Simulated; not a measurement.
# Collinear magnetic orders of CaMn2Ge2, part 2 of 2

A self-consistent run ends on one state, which hangs on the start. Several orders of CaMn2Ge2 are therefore started and their energies compared.

Plane-wave spin-polarised DFT; first run at PBEsol; each input names its own settings.

So far, largest site moment (μB): step 2 (start 1: ferro ++) 2.62; step 3 (run 2 (antiferro +−)) 3.07; step 4 (run 3 (antiferro q=(0,0,1/2) +−−+)) 3.05.

In doubt: couplings from runs with rigid moments are approximate, which bears on exchange couplings and what follows from them.

## (5) Run 4 (antiferro q=(1/2,1/2,1/2) +−−+)

Level of this step: PBEsol; plane-wave spin-polarised DFT, collinear, PAW, self-consistent single point; PAW set soft_1.

A self-consistent run from these starting moments shows which magnetic state they lead to.

This order needs a doubled cell of 10 atoms.

This run holds the same structure in another cell (a 6.188 → 12.375 Å, b 6.188 → 10.880 Å, c 12.375 → 4.170 Å, α 140.6 → 90.0°, β 140.6 → 70.3°, γ 56.9 → 28.5°).

input.yaml

```yaml
crystal:
  lattice:
    - [-4.17, 4.17, 10.88]
    - [0.0, 0.0, 10.88]
    - [0.0, 4.17, 0.0]
  atoms:
    - { symbol: Ca, position: [0.0, 0.0, 0.0] }
    - { symbol: Ca, position: [0.5, 0.0, 0.0] }
    - { symbol: Mn, position: [0.0, 0.25, 0.5], spin: 3.5 }
    - { symbol: Mn, position: [0.5, 0.25, 0.5], spin: -3.5 }
    - { symbol: Mn, position: [0.5, 0.75, 0.5], spin: -3.5 }
    - { symbol: Mn, position: [0.0, 0.75, 0.5], spin: 3.5 }
    - { symbol: Ge, position: [0.0, 0.381, 0.0] }
    - { symbol: Ge, position: [0.5, 0.381, 0.0] }
    - { symbol: Ge, position: [0.0, 0.619, 0.0] }
    - { symbol: Ge, position: [0.5, 0.619, 0.0] }
magnetization:
  spin_polarized: true
kpoints:
  mp_grid: { grid: [7, 14, 14] }
hamiltonian:
  xc: pbesol
  pseudopotentials: { kind: paw, paw: { folder: soft_1 }, xc_functional: pbe }
scf:
  occupations: { method: fermi_dirac, width: 0.1 }
  lower_state_search: "off"
checkpoint:
  write: ground.run
  compress: false
  write_wavefunctions: false
  write_every: 100000
```

Started as:

```
$ dft run input.yaml --threads 4 --pin off --max-ram 8192MiB --backend cpu --events-out ev --progress --plain --runs-dir out
```

Numbers of over 12 decimals in the logs are rounded to 6 here.

Log:

```text
[...]
Crystal: 10 atoms, lattice volume = 189.191 Å³
Basis set: ecut = 420 eV, 3637 PW (Γ)
Bands: 90, of which v1, the nominal top of the filled ones, is band 68 counted from 1 (67 counted from 0)
Symmetry: 16 space group operations
[...]
k-points: 144 of 1372
[...]
Starting moments: Σ|m| = 14 μB on 4 of 10 sites
[...]
Free energy (F): -36079.371227 eV
[...]
Internal energy: -36079.151426 eV  (E = F + TS)
E sigma→0 (E₀):  -36079.261326 eV
Entropy (-TS):   -0.219801 eV (-21.980 meV/atom)
Fermi energy:    10.832812 eV
[...]
[key lines of the parts left out:]
SCF converged after 11 iterations
Magnetization: 0.0000 μB (68.0000 up, 68.0000 down)
```

It took 52 s on 4 threads of Arm Neoverse V2, shared host; peak memory 2.7 GiB.

The run ends antiferromagnetic, with moments up to 3.05 μB, 25.8 meV an atom below the first run in free energy.

## (6) Start 5: antiferro q=(0,1/2,0) +−+−

A self-consistent run from these starting moments shows which magnetic state they lead to.

This order needs a doubled cell of 10 atoms.

This run holds the same structure in another cell (a 12.375 → 6.188 Å, b 10.880 → 12.375 Å, c 4.170 → 6.188 Å, α 90.0 → 140.6°, β 70.3 → 140.6°, γ 28.5 → 56.9°).

input.yaml, the sections that differ from step 5:

```yaml
crystal:
  lattice:
    - [-2.085, 2.085, 5.44]
    - [4.17, -4.17, 10.88]
    - [2.085, 2.085, -5.44]
  atoms:
    - { symbol: Ca, position: [0.0, 0.0, 0.0] }
    - { symbol: Ca, position: [0.0, 0.5, 0.0] }
    - { symbol: Mn, position: [0.75, 0.125, 0.5], spin: 3.5 }
    - { symbol: Mn, position: [0.75, 0.625, 0.5], spin: -3.5 }
    - { symbol: Mn, position: [0.25, 0.375, 0.5], spin: 3.5 }
    - { symbol: Mn, position: [0.25, 0.875, 0.5], spin: -3.5 }
    - { symbol: Ge, position: [0.381, 0.1905, 0.0] }
    - { symbol: Ge, position: [0.381, 0.6905, 0.0] }
    - { symbol: Ge, position: [0.619, 0.3095, 0.0] }
    - { symbol: Ge, position: [0.619, 0.8095, 0.0] }
kpoints:
  mp_grid: { grid: [14, 7, 14] }
# magnetization, hamiltonian, scf, checkpoint: as in step 5
```

Log:

```text
[...]
Crystal: 10 atoms, lattice volume = 189.191 Å³
Basis set: ecut = 420 eV, 3673 PW (Γ), FFT grids on a1+a3, a2+2a3, a3
Bands: 90, of which v1, the nominal top of the filled ones, is band 68 counted from 1 (67 counted from 0)
Symmetry: 4 space group operations
[...]
k-points: 372 of 1372
[...]
Starting moments: Σ|m| = 14 μB on 4 of 10 sites
[...]
Free energy (F): -36079.195508 eV
[...]
Internal energy: -36078.945546 eV  (E = F + TS)
E sigma→0 (E₀):  -36079.070527 eV
Entropy (-TS):   -0.249962 eV (-24.996 meV/atom)
Fermi energy:    10.834195 eV
[...]
[key lines of the parts left out:]
SCF converged after 13 iterations
Magnetization: 0.0000 μB (68.0000 up, 68.0000 down)
```

Elapsed: 2.8 min, on 4 threads; peak memory 5.8 GiB.

The run ends antiferromagnetic, with moments up to 2.97 μB, 8.24 meV an atom below the first run in free energy.

## (7) Ranking

Lowest of the starts tried; no proof of the ground state. Ranking, by row:

| typed order | final state | order kept | energy over the lowest (meV an atom) | energy (meV a magnetic atom) | largest moment (μB) | net moment (μB a cell) | atoms |
| --- | --- | --- | --- | --- | --- | --- | --- |
| antiferro +- | antiferromagnetic | yes | 0 | 0 | 3.072 | 0 | 5 |
| antiferro q=(1/2,1/2,1/2) +--+ | antiferromagnetic | yes | 23.23 | 58.08 | 3.053 | 0 | 10 |
| antiferro q=(0,1/2,0) +-+- | antiferromagnetic | yes | 40.8 | 102 | 2.969 | 0 | 10 |
| ferro ++ | ferromagnetic | yes | 49.04 | 122.6 | 2.623 | 5.111 | 5 |
| antiferro q=(0,0,1/2) +--+ | antiferromagnetic | yes | 70.41 | 176 | 3.048 | 0 | 10 |

## (8) Against a Heisenberg model

Couplings from a run on the lowest state (rigid moments), the nearest shells, then any above a tenth of the largest J:

| pair | distance (Å) | mean J (meV) | range within the shell (meV) |
| --- | --- | --- | --- |
| Mn–Mn | 2.95 | -1.13 | 0 |
| Mn–Mn | 4.17 | 8.71 | 0 |
| Mn–Mn | 5.44 | -4.08 | 0 |
| Mn–Mn | 5.90 | 6.77 | 0 |
| Mn–Mn | 6.19 | 1.99 | 0 |
| Mn–Mn | 6.59 | 3.06 | 0 |
| Mn–Mn | 6.85 | -1.64 | 2.4 |
| Mn–Mn | 8.02 | 0.149 | 0 |
| Mn–Mn | 8.34 | 0.991 | 0 |
| Mn–Mn | 8.85 | 1.24 | 0 |

With E = −Σ J e·e over ordered pairs, summed pair by pair out to 11.79 Å, the orders cost (meV a magnetic atom):

| typed order | self-consistent | from the couplings |
| --- | --- | --- |
| antiferro +- | 0.0 | 0.0 |
| antiferro q=(1/2,1/2,1/2) +--+ | 58.1 | 67.4 |
| antiferro q=(0,1/2,0) +-+- | 102.0 | 108.0 |
| ferro ++ | 122.6 | -6.5 |
| antiferro q=(0,0,1/2) +--+ | 176.0 | 89.0 |

## (9) What came out

```json
{
  "lowest state found": "antiferromagnetic (typed antiferro +−)",
  "largest site moment in that state": "3.07 μB",
  "net moment a cell in that state": "0 μB",
  "next state": "antiferromagnetic, 58.1 meV a magnetic atom higher"
}
```

Of the runs that finished, the antiferromagnetic state from the start «antiferro +−» lies lowest, with moments up to 3.07 μB, 58 meV a magnetic atom below the next, another antiferromagnetic state. A coupling run on the lowest state with moments reads a negative rotation (-36 meV a cell at q = (-0.50, -0.50, -0.50) of its cell, a point of a coarse mesh), so another order, collinear or not, may lie lower; for orders in the ranking the self-consistent energies outweigh this reading. The couplings rank the orders otherwise than the self-consistent runs; why was not tested.

What this leaves open: Only free energies at a smearing of 0.1 eV are compared; with states at the Fermi level the differences shift at zero width. Only 5 distinct collinear end states were compared; further patterns, canted and longer-period orders are not in the ranking. The cell is a database entry; whether it is the phase that this substance takes at low temperature was not checked, so the results belong to this structure alone. The program's own search for lower states was off in the run that this rests on.

[Logs and program files are shortened in this print: banners, set-up blocks, solver, clock and traceback lines can be left out without a mark of their own.]

[Logs are printed without paths, hosts, clocks, repeated set-up lines and the standing remarks that a program may print on its own settings, such as how far it seeks lower states.]

[Hosts, paths, dates, database ids (printed as entryN), source tags and the programs' standing remarks are cut or masked in the printed files.]

[Where a cell is said to come from a database of computed structures, the database is the Materials Project.]
